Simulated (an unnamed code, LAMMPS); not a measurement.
# N in place of C at several sites of crystal/amorphous interface of Si with 5 % C on Si sites, (110) (192 atoms)

At which site of crystal/amorphous interface of Si with 5 % C on Si sites, (110) (192 atoms) does N in place of C cost least, and what about the site decides it?

Calculated with the unnamed code; Kohn-Sham DFT, PBE, PAW (set soft_2), plane waves.

## 1. The structure

The cell holds 192 atoms: 182 Si and 10 C. Its edges and angles: a = 10.864 Å, b = 15.364 Å, c = 23.297 Å, α = 90.0°, β = 90.0°, γ = 90.0°. It derives from Si (diamond Si) and C. A 2 x 2 x 3 block of diamond Si (a = 5.432 Å), 5 % of Si replaced at random by C with its (110) planes normal to z; the lower 33 % held fixed, the rest melted at 3500 K for 10 ps and cooled to 500 K at 100 K/ps with the Tersoff potential (Tersoff, Phys. Rev. B 39, 5566 (1989)); then all atoms free for 10 ps at 500 K, the cell's length along z at zero stress. Regions: crystal, 64 atoms (62 Si and 2 C); amorphous, 128 atoms (120 Si and 8 C).

Limits known from the start: The starting topology of bonds comes from the classical model, and needn't be the one that DFT or experiment would give. Only the Γ point is sampled, in a cell whose shortest periodic width is 11 Å.

## 2. Single point at the start

The forces at the start show how far the geometry lies from a minimum of this functional.

Contents of input.yaml:

```yaml
crystal:
  lattice:
    - [10.864, 0.0, 0.0]
    - [0.0, 15.36402, 0.0]
    - [0.0, 0.0, 23.29738]
  atoms:
    - { symbol: Si, position: [0.24575, 0.19783, 0.05051] }
    - { symbol: Si, position: [0.3635, 0.18772, 0.13462] }
    - { symbol: Si, position: [0.51028, 0.55931, 0.13134] }
    - { symbol: Si, position: [0.62597, 0.5618, 0.22304] }
    - { symbol: Si, position: [0.47564, 0.31668, 0.14341] }
    - { symbol: Si, position: [0.61474, 0.31799, 0.2201] }
    - { symbol: Si, position: [0.22007, 0.19028, 0.21114] }
    - { symbol: Si, position: [0.36383, 0.19488, 0.29333] }
    - { symbol: Si, position: [0.24598, 0.43929, 0.21146] }
    - { symbol: Si, position: [0.33588, 0.44941, 0.3] }
    - { symbol: Si, position: [0.47704, 0.33071, 0.30055] }
    - { symbol: Si, position: [0.61068, 0.32591, 0.06631] }
    - { symbol: Si, position: [0.4817, 0.57627, 0.29943] }
    - { symbol: C, position: [0.61569, 0.56157, 0.06648] }
    - { symbol: Si, position: [0.23557, 0.44239, 0.05161] }
    - { symbol: Si, position: [0.37013, 0.44561, 0.12884] }
    - { symbol: Si, position: [0.24733, 0.68933, 0.05399] }
    - { symbol: Si, position: [0.38309, 0.69342, 0.13643] }
    - { symbol: Si, position: [0.49534, 0.0664, 0.13472] }
    - { symbol: Si, position: [0.61653, 0.06654, 0.21748] }
    - { symbol: Si, position: [0.50661, 0.81645, 0.13463] }
    - { symbol: Si, position: [0.62276, 0.82278, 0.21678] }
    - { symbol: Si, position: [0.23201, 0.69492, 0.21276] }
    - { symbol: Si, position: [0.35238, 0.70685, 0.2997] }
    - { symbol: Si, position: [0.2487, 0.94066, 0.22083] }
    - { symbol: Si, position: [0.37344, 0.94657, 0.30715] }
    - { symbol: Si, position: [0.48978, 0.82137, 0.30096] }
    - { symbol: Si, position: [0.62716, 0.8175, 0.04844] }
    - { symbol: Si, position: [0.4979, 0.07537, 0.29636] }
    - { symbol: Si, position: [0.61873, 0.05754, 0.0529] }
    - { symbol: Si, position: [0.26416, 0.93608, 0.05099] }
    - { symbol: Si, position: [0.37816, 0.9407, 0.13706] }
    [... 154 atom lines left out ...]
    - { symbol: Si, position: [0.0279, 0.83825, 0.95799] }
    - { symbol: Si, position: [0.91675, 0.76489, 0.672] }
    - { symbol: Si, position: [0.99978, 0.078, 0.96628] }
    - { symbol: Si, position: [0.20009, 0.88895, 0.90653] }
    - { symbol: Si, position: [0.12438, 0.55365, 0.72151] }
    - { symbol: Si, position: [0.79176, 0.96256, 0.48826] }
kpoints:
  mp_grid: { grid: [1, 1, 1] }
hamiltonian:
  xc: pbe
scf:
  occupations: { method: fermi_dirac, width: 0.05 }
output:
  forces: true
```

Command:

```sh
dft run input.yaml --threads 4 --pin off --max-ram 8192MiB --backend cpu --events-out ev --progress --plain --runs-dir out
```

Numbers of over 12 decimals in the logs are rounded to 6 here.

Log:

```text
[...]
Pseudopotentials: kind: paw
Pseudopotential: Si, paw, valence charge 4, recommended cutoff 420 eV (normal), Si.paw
Pseudopotential: C, paw, valence charge 4, recommended cutoff 420 eV (normal), C.paw
[... 5 lines on functional and potentials left out ...]
Crystal: 192 atoms, lattice volume = 3888.676 Å³
Basis set: ecut = 420 eV, 75979 PW (Γ), exchange–correlation on 150×216×320 points (8 copies of the dense FFT grid, shifted against one another)
Bands: 576, of which v1, the nominal top of the filled ones, is band 384 counted from 1 (383 counted from 0)
Symmetry: 1 space group operations
Space group: P1 (ITA 1), of the structure as read, at distance tolerance 1.6e-4 Å
k-points: 1
[... 5 lines on functional and potentials left out ...]
Initial density: superposition of atomic densities (neutral atoms: chi_scale 0, normalization atom), corrected by the library's trained network
Initial wavefunctions: pseudopotential atomic-orbital guess
[...]
SCF iter   1: F=—  HF=-118169.901499 eV  |F-HF|=—  |Δ(HF+E_count)|=         —  Δρ=4.09e-3  dr2=2.36e0  ethr=1.77e-3  ⟨swp⟩=6.0  Hψ=2661  notcnv=0  defer=102
preconditioner: auto → Kerker (q_TF=auto, 2.082 Å⁻¹)  [metal: Δε(μ)=0.062 eV  Ē_g=7.709 eV  σ=0.050 eV  W_gap=0.28  n_scr=598 (ndim 8)  ℏωp=16.5 eV  f_vac=0.004  D(μ)=47.29/eV (n_scr^D=232)]
[...]
SCF iter  11: F=—  HF=-118169.687109 eV  |F-HF|=—  |Δ(HF+E_count)|=   8.86e-8  Δρ=8.04e-7  dr2=1.49e-7  ethr=1.34e-10  ⟨swp⟩=2.0  Hψ=820  notcnv=0  defer=140
SCF iter  12: F=-118169.687109 eV  HF=-118169.687109 eV  |F-HF|=2.88e-8  |Δ(HF+E_count)|=   1.72e-8  Δρ=3.87e-7  dr2=4.12e-8  ethr=1.30e-11  ⟨swp⟩=4.0  Hψ=1355  notcnv=0
SCF 1 converged in 12 iterations: F = -118169.687109 eV  dr2 = 4.12e-8
[...]
SCF converged after 12 iterations
Free energy (F): -118169.687109 eV
Harris-Foulkes:  -118169.687109 eV  (|F-HF|=2.88e-8)
Internal energy: -118169.247581 eV  (E = F + TS)
E sigma→0 (E₀):  -118169.467345 eV
Entropy (-TS):   -0.439528 eV (-2.289 meV/atom)
Fermi energy:    5.929353 eV
--- Per-component energies (eV) ---
[...]
Σ components = -118169.687109   (vs F -118169.687109, Δ=0.00e0)
--- Forces (eV/Å), atoms counted from 1 ---
  atom   1  Si    -0.02479011    -1.47339697     0.85366196
  atom   2  Si    -0.25747880     0.39636000    -0.01045244
  atom   3  Si     0.19177117     1.02151698     1.06580439
  atom   4  Si    -0.92994547     0.98407833    -0.53974350
[...]
atom 192  Si    -0.60730593    -0.24717605    -1.35568604
  max |Σ_I F_I| component: 1.14e-5 eV/Å
```

Run time: 62 s. Hardware: 4 threads of Arm Neoverse V2, shared host; peak memory 5.2 GiB; 4.1 min of CPU time.

The column dr2 measures how far the density is from self-consistency, as an energy; F and HF (Harris–Foulkes) agree once it is small.

The r.m.s. force at the start is 0.66 eV/Å.

## 3. Relaxation

With the cell held, the atoms are moved downhill towards a nearby minimum.

Contents of input.yaml:

```yaml
crystal:
  lattice:
    - [10.864, 0.0, 0.0]
    - [0.0, 15.36402, 0.0]
    - [0.0, 0.0, 23.29738]
  atoms:
    [... the 192 atom lines of step 2 ...]
kpoints:
  mp_grid: { grid: [1, 1, 1] }
hamiltonian:
  xc: pbe
scf:
  occupations: { method: fermi_dirac, width: 0.05 }
output:
  forces: true
relax:
  f_tol: 0.05
  max_steps: 120
```

Log:

```text
[...]
Crystal: 192 atoms, lattice volume = 3888.676 Å³
Basis set: ecut = 420 eV, 75979 PW (Γ), exchange–correlation on 150×216×320 points (8 copies of the dense FFT grid, shifted against one another)
Bands: 576, of which v1, the nominal top of the filled ones, is band 384 counted from 1 (383 counted from 0)
Symmetry: 1 space group operations
[...]
k-points: 1
[...]
SCF iter   1: F=—  HF=-118169.901499 eV  |F-HF|=—  |Δ(HF+E_count)|=         —  Δρ=4.09e-3  dr2=2.36e0  ethr=1.77e-3  ⟨swp⟩=6.0  Hψ=2661  notcnv=0  defer=102
[...]
SCF iter   8: F=-118169.687080 eV  HF=-118169.687106 eV  |F-HF|=2.58e-5  |Δ(HF+E_count)|=   5.92e-7  Δρ=1.20e-5  dr2=3.73e-5  ethr=8.14e-9  ⟨swp⟩=3.0  Hψ=1433  notcnv=0
SCF 1 converged in 8 iterations: F = -118169.687080 eV  dr2 = 3.73e-5
[...]
relax step   1: F+E_penalty+E_count = -118169.68708047 eV  Δ(F+E_penalty+E_count) = +0.000e0 eV  max|allowed force component| = 2.005e0 eV/Å  Δτ_max = 0.0000 Å  (8 SCF iters, dr2 threshold 6.25e-5 eV, accepted)
[...]
relax step   2: F+E_penalty+E_count = -118177.60384946 eV  Δ(F+E_penalty+E_count) = -7.917e0 eV  max|allowed force component| = 1.281e0 eV/Å  Δτ_max = 0.1946 Å  (7 SCF iters, dr2 threshold 1.00e-4 eV, accepted)
[...]
relax step   3: F+E_penalty+E_count = -118180.23420169 eV  Δ(F+E_penalty+E_count) = -2.630e0 eV  max|allowed force component| = 7.889e-1 eV/Å  Δτ_max = 0.1950 Å  (6 SCF iters, dr2 threshold 1.00e-4 eV, accepted)
relax step   4: F+E_penalty+E_count = -118181.29769463 eV  Δ(F+E_penalty+E_count) = -1.063e0 eV  max|allowed force component| = 3.382e-1 eV/Å  Δτ_max = 0.1951 Å  (6 SCF iters, dr2 threshold 1.00e-4 eV, accepted)
relax step   5: F+E_penalty+E_count = -118182.14700972 eV  Δ(F+E_penalty+E_count) = -8.493e-1 eV  max|allowed force component| = 5.396e-1 eV/Å  Δτ_max = 0.1916 Å  (8 SCF iters, dr2 threshold 2.10e-5 eV, accepted)
relax step   6: F+E_penalty+E_count = -118182.52112299 eV  Δ(F+E_penalty+E_count) = -3.741e-1 eV  max|allowed force component| = 4.428e-1 eV/Å  Δτ_max = 0.2000 Å  (6 SCF iters, dr2 threshold 5.35e-5 eV, accepted)
relax step   7: F+E_penalty+E_count = -118182.89230744 eV  Δ(F+E_penalty+E_count) = -3.712e-1 eV  max|allowed force component| = 4.745e-1 eV/Å  Δτ_max = 0.1952 Å  (6 SCF iters, dr2 threshold 1.00e-4 eV, accepted)
relax step   8: F+E_penalty+E_count = -118183.28555291 eV  Δ(F+E_penalty+E_count) = -3.932e-1 eV  max|allowed force component| = 7.285e-1 eV/Å  Δτ_max = 0.1981 Å  (6 SCF iters, dr2 threshold 1.00e-4 eV, accepted)
relax step   9: F+E_penalty+E_count = -118183.72100686 eV  Δ(F+E_penalty+E_count) = -4.355e-1 eV  max|allowed force component| = 9.817e-1 eV/Å  Δτ_max = 0.1954 Å  (6 SCF iters, dr2 threshold 1.00e-4 eV, accepted)
relax step  10: F+E_penalty+E_count = -118184.18235492 eV  Δ(F+E_penalty+E_count) = -4.613e-1 eV  max|allowed force component| = 6.589e-1 eV/Å  Δτ_max = 0.1964 Å  (6 SCF iters, dr2 threshold 1.00e-4 eV, accepted)
relax step  11: F+E_penalty+E_count = -118184.41457911 eV  Δ(F+E_penalty+E_count) = -2.322e-1 eV  max|allowed force component| = 1.307e0 eV/Å  Δτ_max = 0.1909 Å  (6 SCF iters, dr2 threshold 1.00e-4 eV, accepted)
relax step  12: F+E_penalty+E_count = -118184.66146317 eV  Δ(F+E_penalty+E_count) = -2.469e-1 eV  max|allowed force component| = 5.808e-1 eV/Å  Δτ_max = 0.1950 Å  (7 SCF iters, dr2 threshold 1.00e-4 eV, accepted)
relax step  13: F+E_penalty+E_count = -118184.93767132 eV  Δ(F+E_penalty+E_count) = -2.762e-1 eV  max|allowed force component| = 4.614e-1 eV/Å  Δτ_max = 0.1964 Å  (7 SCF iters, dr2 threshold 6.67e-5 eV, accepted)
relax step  14: F+E_penalty+E_count = -118185.07182116 eV  Δ(F+E_penalty+E_count) = -1.341e-1 eV  max|allowed force component| = 6.084e-1 eV/Å  Δτ_max = 0.1958 Å  (8 SCF iters, dr2 threshold 4.21e-5 eV, accepted)
relax step  15: F+E_penalty+E_count = -118185.17129621 eV  Δ(F+E_penalty+E_count) = -9.948e-2 eV  max|allowed force component| = 2.876e-1 eV/Å  Δτ_max = 0.2000 Å  (7 SCF iters, dr2 threshold 1.00e-4 eV, accepted)
relax step  16: F+E_penalty+E_count = -118185.27585854 eV  Δ(F+E_penalty+E_count) = -1.046e-1 eV  max|allowed force component| = 3.123e-1 eV/Å  Δτ_max = 0.1578 Å  (8 SCF iters, dr2 threshold 1.85e-5 eV, accepted)
relax step  17: F+E_penalty+E_count = -118185.38862743 eV  Δ(F+E_penalty+E_count) = -1.128e-1 eV  max|allowed force component| = 2.117e-1 eV/Å  Δτ_max = 0.1962 Å  (8 SCF iters, dr2 threshold 2.18e-5 eV, accepted)
relax step  18: F+E_penalty+E_count = -118185.44569620 eV  Δ(F+E_penalty+E_count) = -5.707e-2 eV  max|allowed force component| = 1.615e-1 eV/Å  Δτ_max = 0.1949 Å  (8 SCF iters, dr2 threshold 2.06e-5 eV, accepted)
relax step  19: F+E_penalty+E_count = -118185.45801478 eV  Δ(F+E_penalty+E_count) = -1.232e-2 eV  max|allowed force component| = 2.011e-1 eV/Å  Δτ_max = 0.1884 Å  (8 SCF iters, dr2 threshold 1.20e-5 eV, accepted)
relax step  20: F+E_penalty+E_count = -118185.48073367 eV  Δ(F+E_penalty+E_count) = -2.272e-2 eV  max|allowed force component| = 1.583e-1 eV/Å  Δτ_max = 0.0894 Å  (7 SCF iters, dr2 threshold 2.36e-5 eV, accepted)
relax step  21: F+E_penalty+E_count = -118185.52875002 eV  Δ(F+E_penalty+E_count) = -4.802e-2 eV  max|allowed force component| = 2.104e-1 eV/Å  Δτ_max = 0.1331 Å  (7 SCF iters, dr2 threshold 1.55e-5 eV, accepted)
relax step  22: F+E_penalty+E_count = -118185.63619853 eV  Δ(F+E_penalty+E_count) = -1.074e-1 eV  max|allowed force component| = 4.245e-1 eV/Å  Δτ_max = 0.1958 Å  (7 SCF iters, dr2 threshold 2.74e-5 eV, accepted)
relax step  23: F+E_penalty+E_count = -118185.80262895 eV  Δ(F+E_penalty+E_count) = -1.664e-1 eV  max|allowed force component| = 5.700e-1 eV/Å  Δτ_max = 0.1955 Å  (7 SCF iters, dr2 threshold 1.00e-4 eV, accepted)
relax step  24: F+E_penalty+E_count = -118185.98740091 eV  Δ(F+E_penalty+E_count) = -1.848e-1 eV  max|allowed force component| = 3.409e-1 eV/Å  Δτ_max = 0.1964 Å  (6 SCF iters, dr2 threshold 1.00e-4 eV, accepted)
relax step  25: F+E_penalty+E_count = -118186.14445331 eV  Δ(F+E_penalty+E_count) = -1.571e-1 eV  max|allowed force component| = 2.429e-1 eV/Å  Δτ_max = 0.1955 Å  (6 SCF iters, dr2 threshold 4.16e-5 eV, accepted)
relax step  26: F+E_penalty+E_count = -118186.19768913 eV  Δ(F+E_penalty+E_count) = -5.324e-2 eV  max|allowed force component| = 1.989e-1 eV/Å  Δτ_max = 0.1832 Å  (7 SCF iters, dr2 threshold 2.11e-5 eV, accepted)
relax step  27: F+E_penalty+E_count = -118186.21147058 eV  Δ(F+E_penalty+E_count) = -1.378e-2 eV  max|allowed force component| = 8.603e-2 eV/Å  Δτ_max = 0.0465 Å  (6 SCF iters, dr2 threshold 2.01e-5 eV, accepted)
relax step  28: F+E_penalty+E_count = -118186.21641219 eV  Δ(F+E_penalty+E_count) = -4.942e-3 eV  max|allowed force component| = 5.165e-2 eV/Å  Δτ_max = 0.0326 Å  (9 SCF iters, accepted)
[...]
relax step  29: F+E_penalty+E_count = -118186.21862330 eV  Δ(F+E_penalty+E_count) = -2.211e-3 eV  max|allowed force component| = 2.881e-2 eV/Å  Δτ_max = 0.0162 Å  (8 SCF iters, accepted)
SCF converged after 8 iterations
Free energy (F): -118186.218623 eV
[...]
Internal energy: -118185.997338 eV  (E = F + TS)
E sigma→0 (E₀):  -118186.107980 eV
Entropy (-TS):   -0.221286 eV (-1.153 meV/atom)
Fermi energy:    5.854551 eV
[...]
--- Forces (eV/Å), atoms counted from 1 ---
  atom   1  Si     0.00204747    -0.00132835     0.00063971
  atom   2  Si    -0.00139135    -0.00061590     0.00002569
  atom   3  Si     0.00164399    -0.00053136    -0.00151065
  atom   4  Si     0.00031359     0.00202358     0.00083265
  atom   5  Si    -0.00111440     0.00023103    -0.00056323
  atom   6  Si     0.00128424    -0.00009842    -0.00035282
  atom   7  Si    -0.00180825     0.00010265     0.00001450
  atom   8  Si    -0.00055435    -0.00069187    -0.00089371
  atom   9  Si    -0.00137017     0.00212779     0.00052641
  atom  10  Si     0.00002306    -0.00053273    -0.00389206
  atom  11  Si    -0.00094882     0.00109566     0.00290304
  atom  12  Si    -0.00060485    -0.00033753    -0.00014768
  atom  13  Si    -0.00046556    -0.00112294     0.00020053
  atom  14  C     -0.00196358     0.00184333     0.00052974
[...]
atom 191  Si     0.00107830    -0.00283408    -0.00146326
  atom 192  Si    -0.00121199    -0.00141054    -0.00031982
  max |Σ_I F_I| component: 7.35e-5 eV/Å
--- Relaxed structure (29 steps of the walk, 29 accepted, 0 SCFs on fresh bases) ---
  F+E_penalty+E_count = -118186.21862330 eV   max|allowed force component| = 2.881e-2 eV/Å
  atoms:
    - { symbol: Si, position: [0.253443, 0.192354, 0.050760] }
    - { symbol: Si, position: [0.370088, 0.196697, 0.135525] }
    - { symbol: Si, position: [0.511708, 0.567058, 0.128671] }
    - { symbol: Si, position: [0.616355, 0.571258, 0.218635] }
[...]
- { symbol: Si, position: [0.782886, 0.955089, 0.482732] }
```

Elapsed: 21 min, on 4 threads; peak memory 5.2 GiB; 82 min of CPU time.

The relaxation converged after 29 steps, 16.5 eV below its start, with a largest force component of 0.029 eV/Å.

(Continued in part 2 of 3.)

[Logs are printed without paths, hosts, clocks, repeated set-up lines and the standing remarks that a program may print on its own settings, such as how far it seeks lower states.]

[Hosts, paths, dates, database ids (printed as entryN), source tags and the programs' standing remarks are cut or masked in the printed files.]
